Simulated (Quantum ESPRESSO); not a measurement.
# Simulated XPS, UPS and emission spectra of TlBr, part 10 of 17

Aim: the valence spectrum of TlBr from He I to hard X-rays, and which orbitals make each feature.

Quantum ESPRESSO 7.5; DFT, PBE, plane waves, ultrasoft GBRV pseudopotentials, scalar-relativistic (the session's first sound run).

So far. Step 6 (With spin–orbit coupling: self-consistent run): The run ends at a pressure of 1.04 GPa. Step 10 (A coarser DOS mesh: self-consistent run): The run ends at a pressure of 0.52 GPa.

### Step 11. A coarser DOS mesh: levels for the DOS

The levels for the density of states are solved on the fixed potential, without another SCF cycle.

nscf.in

```
&control
  calculation = 'nscf'
  prefix = 'pes'
  outdir = './tmp'
  pseudo_dir = './pp'
  verbosity = 'high'
/
&system
  ibrav = 0
  nat = 2
  ntyp = 2
  ecutwfc = 40.0
  ecutrho = 200.0
  occupations = 'smearing'
  nbnd = 18
  smearing = 'fd'
  degauss = 0.00147
/
&electrons
  conv_thr = 1.2e-08
  mixing_beta = 0.5
  electron_maxstep = 120
  diago_full_acc = .true.
/
ATOMIC_SPECIES
Tl 204.3800 tl_pbe_v1.2.uspp.F.UPF
Br 79.9040 br_pbe_v1.4.uspp.F.UPF
CELL_PARAMETERS angstrom
 3.980000000 0.000000000 0.000000000
 0.000000000 3.980000000 0.000000000
 0.000000000 0.000000000 3.980000000
ATOMIC_POSITIONS crystal
Tl 0.000000000 0.000000000 0.000000000
Br 0.500000000 0.500000000 0.500000000
K_POINTS automatic
4 4 4 0 0 0
```

The run is started by

```bash
$ OMP_NUM_THREADS=1 mpirun -n 4 pw.x -nk 4 -in nscf.in > nscf.out
```

What it wrote:

```text
[banner, memory and clock lines left out]
Program PWSCF v.7.5 starts

          URL

     Atomic positions and unit cell read from directory:
     ./tmp/pes.save/

     Message from routine setup:
     using ibrav=0 with symmetry is DISCOURAGED, use correct ibrav instead

     G-vector sticks info

     bravais-lattice index     =            0
     lattice parameter (alat)  =       7.5211  a.u.
     unit-cell volume          =     425.4473 (a.u.)^3
     number of atoms/cell      =            2
     number of atomic types    =            2
     number of electrons       =        20.00
     number of Kohn-Sham states=           18
     kinetic-energy cutoff     =      40.0000  Ry
     charge density cutoff     =     200.0000  Ry
     Exchange-correlation=  SLA  PW   PBX  PBC
                           (   1   4   3   4   0   0   0)

     celldm(1)=   7.521110  celldm(2)=   0.000000  celldm(3)=   0.000000
     celldm(4)=   0.000000  celldm(5)=   0.000000  celldm(6)=   0.000000

     crystal axes: (cart. coord. in units of alat)
               a(1) = (   1.000000   0.000000   0.000000 )
               a(2) = (   0.000000   1.000000   0.000000 )
               a(3) = (   0.000000   0.000000   1.000000 )

     reciprocal axes: (cart. coord. in units 2 pi/alat)
               b(1) = (  1.000000  0.000000  0.000000 )
               b(2) = (  0.000000  1.000000  0.000000 )
               b(3) = (  0.000000  0.000000  1.000000 )

     PseudoPot. # 1 for Tl read from file:
     ./pp/tl_pbe_v1.2.uspp.F.UPF
     Pseudo is Ultrasoft + core correction, Zval = 13.0
     Generated by new atomic code, or converted to UPF format
     Using radial grid of  899 points,  6 beta functions with:
                l(1) =   0
                l(2) =   0
                l(3) =   1
                l(4) =   1
                l(5) =   2
                l(6) =   2
     Q(r) pseudized with  6 coefficients,  rinner =    1.100   1.100   1.100
                                                       1.100   1.100

     PseudoPot. # 2 for Br read from file:
     ./pp/br_pbe_v1.4.uspp.F.UPF
     Pseudo is Ultrasoft + core correction, Zval =  7.0
     Generated by new atomic code, or converted to UPF format
     Using radial grid of  879 points,  6 beta functions with:
                l(1) =   0
                l(2) =   0
                l(3) =   1
                l(4) =   1
                l(5) =   2
                l(6) =   2
     Q(r) pseudized with  8 coefficients,  rinner =    1.100   1.100   1.100
                                                       1.100   1.100

     atomic species   valence    mass     pseudopotential
     Tl               13.00   204.38000     Tl( 1.00)
     Br                7.00    79.90400     Br( 1.00)

     48 Sym. Ops., with inversion, found

                                    s                        frac. trans.

      isym =  1     identity

 cryst.   s( 1) = (     1          0          0      )
                  (     0          1          0      )
                  (     0          0          1      )

 cart.    s( 1) = (  1.0000000  0.0000000  0.0000000 )
                  (  0.0000000  1.0000000  0.0000000 )
                  (  0.0000000  0.0000000  1.0000000 )

      isym =  2     180 deg rotation - cart. axis [0,0,1]

 cryst.   s( 2) = (    -1          0          0      )
                  (     0         -1          0      )
                  (     0          0          1      )

 cart.    s( 2) = ( -1.0000000  0.0000000  0.0000000 )
                  (  0.0000000 -1.0000000  0.0000000 )
                  (  0.0000000  0.0000000  1.0000000 )

      isym =  3     180 deg rotation - cart. axis [0,1,0]

 cryst.   s( 3) = (    -1          0          0      )
                  (     0          1          0      )
                  (     0          0         -1      )

 cart.    s( 3) = ( -1.0000000  0.0000000  0.0000000 )
                  (  0.0000000  1.0000000  0.0000000 )
                  (  0.0000000  0.0000000 -1.0000000 )

      isym =  4     180 deg rotation - cart. axis [1,0,0]

 cryst.   s( 4) = (     1          0          0      )
                  (     0         -1          0      )
                  (     0          0         -1      )

 cart.    s( 4) = (  1.0000000  0.0000000  0.0000000 )
                  (  0.0000000 -1.0000000  0.0000000 )
                  (  0.0000000  0.0000000 -1.0000000 )

      isym =  5     180 deg rotation - cart. axis [1,1,0]

 cryst.   s( 5) = (     0          1          0      )
[...]
cart.    s( 5) = (  0.0000000  1.0000000  0.0000000 )
[...]
isym =  6     180 deg rotation - cart. axis [1,-1,0]

 cryst.   s( 6) = (     0         -1          0      )
[...]
cart.    s( 6) = (  0.0000000 -1.0000000  0.0000000 )
[...]
isym =  7      90 deg rotation - cart. axis [0,0,-1]

 cryst.   s( 7) = (     0         -1          0      )
[...]
cart.    s( 7) = (  0.0000000  1.0000000  0.0000000 )
[...]
isym =  8      90 deg rotation - cart. axis [0,0,1]

 cryst.   s( 8) = (     0          1          0      )
[...]
cart.    s( 8) = (  0.0000000 -1.0000000  0.0000000 )
[...]
isym =  9     180 deg rotation - cart. axis [1,0,1]

 cryst.   s( 9) = (     0          0          1      )
[...]
cart.    s( 9) = (  0.0000000  0.0000000  1.0000000 )
[...]
isym = 10     180 deg rotation - cart. axis [-1,0,1]

 cryst.   s(10) = (     0          0         -1      )
[...]
cart.    s(10) = (  0.0000000  0.0000000 -1.0000000 )
[...]
isym = 11      90 deg rotation - cart. axis [0,1,0]

 cryst.   s(11) = (     0          0         -1      )
[...]
cart.    s(11) = (  0.0000000  0.0000000  1.0000000 )
[...]
isym = 12      90 deg rotation - cart. axis [0,-1,0]

 cryst.   s(12) = (     0          0          1      )
[...]
cart.    s(12) = (  0.0000000  0.0000000 -1.0000000 )
[...]
isym = 13     180 deg rotation - cart. axis [0,1,1]

 cryst.   s(13) = (    -1          0          0      )
[...]
cart.    s(13) = ( -1.0000000  0.0000000  0.0000000 )
[...]
isym = 14     180 deg rotation - cart. axis [0,1,-1]

 cryst.   s(14) = (    -1          0          0      )
[...]
cart.    s(14) = ( -1.0000000  0.0000000  0.0000000 )
[...]
isym = 15      90 deg rotation - cart. axis [-1,0,0]

[...]
isym = 47     inv. 120 deg rotation - cart. axis [1,-1,-1]

 cryst.   s(47) = (     0          1          0      )
                  (     0          0         -1      )
                  (     1          0          0      )

 cart.    s(47) = (  0.0000000  0.0000000  1.0000000 )
                  (  1.0000000  0.0000000  0.0000000 )
                  (  0.0000000 -1.0000000  0.0000000 )

      isym = 48     inv. 120 deg rotation - cart. axis [-1,-1,1]

 cryst.   s(48) = (     0         -1          0      )
                  (     0          0          1      )
                  (     1          0          0      )

 cart.    s(48) = (  0.0000000  0.0000000  1.0000000 )
                  ( -1.0000000  0.0000000  0.0000000 )
                  (  0.0000000  1.0000000  0.0000000 )

   Cartesian axes

     site n.     atom                  positions (alat units)
         1        Tl     tau(   1) = (   0.0000000   0.0000000   0.0000000  )
         2        Br     tau(   2) = (   0.5000000   0.5000000   0.5000000  )

   Crystallographic axes

     site n.     atom                  positions (cryst. coord.)
         1        Tl     tau(   1) = (  0.0000000  0.0000000  0.0000000  )
         2        Br     tau(   2) = (  0.5000000  0.5000000  0.5000000  )

     number of k points=    10  Fermi-Dirac smearing, width (Ry)=  0.0015
                       cart. coord. in units 2pi/alat
        k(    1) = (   0.0000000   0.0000000   0.0000000), wk =   0.0312500
        k(    2) = (   0.0000000   0.0000000   0.2500000), wk =   0.1875000
        k(    3) = (   0.0000000   0.0000000  -0.5000000), wk =   0.0937500
        k(    4) = (   0.0000000   0.2500000   0.2500000), wk =   0.3750000
        k(    5) = (   0.0000000   0.2500000  -0.5000000), wk =   0.3750000
        k(    6) = (   0.0000000  -0.5000000  -0.5000000), wk =   0.0937500
        k(    7) = (   0.2500000   0.2500000   0.2500000), wk =   0.2500000
        k(    8) = (   0.2500000   0.2500000  -0.5000000), wk =   0.3750000
        k(    9) = (   0.2500000  -0.5000000  -0.5000000), wk =   0.1875000
        k(   10) = (  -0.5000000  -0.5000000  -0.5000000), wk =   0.0312500

                       cryst. coord.
        k(    1) = (   0.0000000   0.0000000   0.0000000), wk =   0.0312500
        k(    2) = (   0.0000000   0.0000000   0.2500000), wk =   0.1875000
        k(    3) = (   0.0000000   0.0000000  -0.5000000), wk =   0.0937500
        k(    4) = (   0.0000000   0.2500000   0.2500000), wk =   0.3750000
        k(    5) = (   0.0000000   0.2500000  -0.5000000), wk =   0.3750000
        k(    6) = (   0.0000000  -0.5000000  -0.5000000), wk =   0.0937500
        k(    7) = (   0.2500000   0.2500000   0.2500000), wk =   0.2500000
        k(    8) = (   0.2500000   0.2500000  -0.5000000), wk =   0.3750000
        k(    9) = (   0.2500000  -0.5000000  -0.5000000), wk =   0.1875000
        k(   10) = (  -0.5000000  -0.5000000  -0.5000000), wk =   0.0312500

     Dense  grid:    20341 G-vectors     FFT dimensions: (  36,  36,  36)

     Smooth grid:    14531 G-vectors     FFT dimensions: (  32,  32,  32)

     Dynamical RAM for                 wfc:       0.50 MB

     Dynamical RAM for     wfc (w. buffer):       0.50 MB

     Dynamical RAM for           str. fact:       0.62 MB

     Dynamical RAM for           local pot:       0.00 MB

     Dynamical RAM for          nlocal pot:       1.00 MB

     Dynamical RAM for                qrad:       2.27 MB

     Dynamical RAM for          rho,v,vnew:       2.00 MB

     Dynamical RAM for           G-vectors:       1.27 MB

     Dynamical RAM for          h,s,v(r/c):       0.06 MB

     Dynamical RAM for          <psi|beta>:       0.01 MB

     Dynamical RAM for                 psi:       1.00 MB

     Dynamical RAM for                hpsi:       1.00 MB

     Dynamical RAM for                spsi:       1.00 MB

     Dynamical RAM for      wfcinit/wfcrot:       1.01 MB

     Dynamical RAM for           addusdens:      14.74 MB

     Check: negative core charge=   -0.000005

     The potential is recalculated from file :
     ./tmp/pes.save/charge-density

     negative rho (up, down):  5.197E-02 0.000E+00
     Starting wfcs are   13 randomized atomic wfcs +    5 random wfcs

     Band Structure Calculation
     Davidson diagonalization with overlap

     Computing kpt #:     1  of     3 on this pool

     Computing kpt #:     2  of     3 on this pool

     Computing kpt #:     3  of     3 on this pool

     ethr =  6.00E-11,  avg # of iterations = 59.4

     End of band structure calculation

          k = 0.0000 0.0000 0.0000 (  1839 PWs)   bands (ev):

    -8.4459  -4.8154  -4.8154  -4.6388  -4.6388  -4.6388   0.6365   3.9872
     3.9872   3.9872  12.3180  12.3180  12.5171  12.5171  12.5171  16.4457
    18.7659  18.7659

     occupation numbers
     1.0000   1.0000   1.0000   1.0000   1.0000   1.0000   1.0000   1.0000
     1.0000   1.0000   0.0000   0.0000   0.0000   0.0000   0.0000   0.0000
     0.0000   0.0000

          k = 0.0000 0.0000 0.2500 (  1815 PWs)   bands (ev):

    -8.3315  -4.8100  -4.7499  -4.6686  -4.6686  -4.6356   0.1838   4.2233
     4.2233   4.3688   9.3714  11.7764  11.7764  12.6916  14.8707  17.4006
    18.5469  18.5469

     occupation numbers
     1.0000   1.0000   1.0000   1.0000   1.0000   1.0000   1.0000   1.0000
     1.0000   1.0000   0.0000   0.0000   0.0000   0.0000   0.0000   0.0000
     0.0000   0.0000

          k = 0.0000 0.0000-0.5000 (  1840 PWs)   bands (ev):

    -8.2094  -4.8054  -4.6990  -4.6990  -4.6880  -4.6330  -0.2477   4.4881
     4.4881   5.2868   7.1498  11.0560  11.0560  13.3065  15.7377  18.5039
    18.8689  19.8715

     occupation numbers
     1.0000   1.0000   1.0000   1.0000   1.0000   1.0000   1.0000   1.0000
     1.0000   1.0000   0.0000   0.0000   0.0000   0.0000   0.0000   0.0000
     0.0000   0.0000

          k = 0.0000 0.2500 0.2500 (  1835 PWs)   bands (ev):

    -8.2442  -4.7776  -4.7076  -4.6734  -4.6662  -4.6601   0.3002   3.1057
     4.3712   4.9190   8.9157  10.7360  11.7823  13.9415  15.9248  16.2013
    16.6909  19.2914

     occupation numbers
     1.0000   1.0000   1.0000   1.0000   1.0000   1.0000   1.0000   1.0000
     1.0000   1.0000   0.0000   0.0000   0.0000   0.0000   0.0000   0.0000
     0.0000   0.0000

          k = 0.0000 0.2500-0.5000 (  1838 PWs)   bands (ev):

[...]
17.4231  17.7914

     occupation numbers
[...]
0.0000   0.0000

          k = 0.0000-0.5000-0.5000 (  1772 PWs)   bands (ev):

[...]
15.8214  19.7388

     occupation numbers
[...]
0.0000   0.0000

          k = 0.2500 0.2500 0.2500 (  1824 PWs)   bands (ev):

[...]
18.8986  18.8986

     occupation numbers
[...]
0.0000   0.0000

          k = 0.2500 0.2500-0.5000 (  1800 PWs)   bands (ev):

[...]
19.7378  20.3517

     occupation numbers
[...]
0.0000   0.0000

          k = 0.2500-0.5000-0.5000 (  1800 PWs)   bands (ev):

    -8.0053  -4.7278  -4.7278  -4.7043  -4.6628  -4.5849   1.9419   2.7951
     2.7951   3.9082   8.7099   8.7099   9.4207  15.0050  17.1152  17.1152
    19.9376  21.1946

     occupation numbers
     1.0000   1.0000   1.0000   1.0000   1.0000   1.0000   1.0000   1.0000
     1.0000   1.0000   0.0000   0.0000   0.0000   0.0000   0.0000   0.0000
     0.0000   0.0000

          k =-0.5000-0.5000-0.5000 (  1856 PWs)   bands (ev):

    -7.9087  -4.7739  -4.7739  -4.7739  -4.5840  -4.5840   2.5296   3.3729
     3.3729   3.3729   7.4341   7.4341   7.4341  18.1188  18.1188  18.1188
    21.5670  22.1348

     occupation numbers
     1.0000   1.0000   1.0000   1.0000   1.0000   1.0000   1.0000   1.0000
     1.0000   1.0000   0.0000   0.0000   0.0000   0.0000   0.0000   0.0000
     0.0000   0.0000

     the Fermi energy is     5.8763 ev
     (compare with:     5.8760 eV, computed in scf)

     XML data file, pseudopotentials, collected wavefunctions

                                        0.00s GPU  (     182 calls)
```

It took 2.5 s on 4 MPI ranks of Arm Neoverse V1, shared host.

[end of part 10 of 17]

[Logs are printed without paths, hosts, clocks, repeated set-up lines and the standing remarks that a program may print on its own settings, such as how far it seeks lower states.]

[Hosts, paths, dates, database ids (printed as entryN), source tags and the programs' standing remarks are cut or masked in the printed files.]

[Maps of the electrostatic potential energy from the unnamed code leave out the sawtooth potential of an applied field or a dipole correction, so their vacuum need not be flat; work functions include it.]

[Peak lists hold at most the 14 tallest peaks of each spectrum; further lines can be left out.]
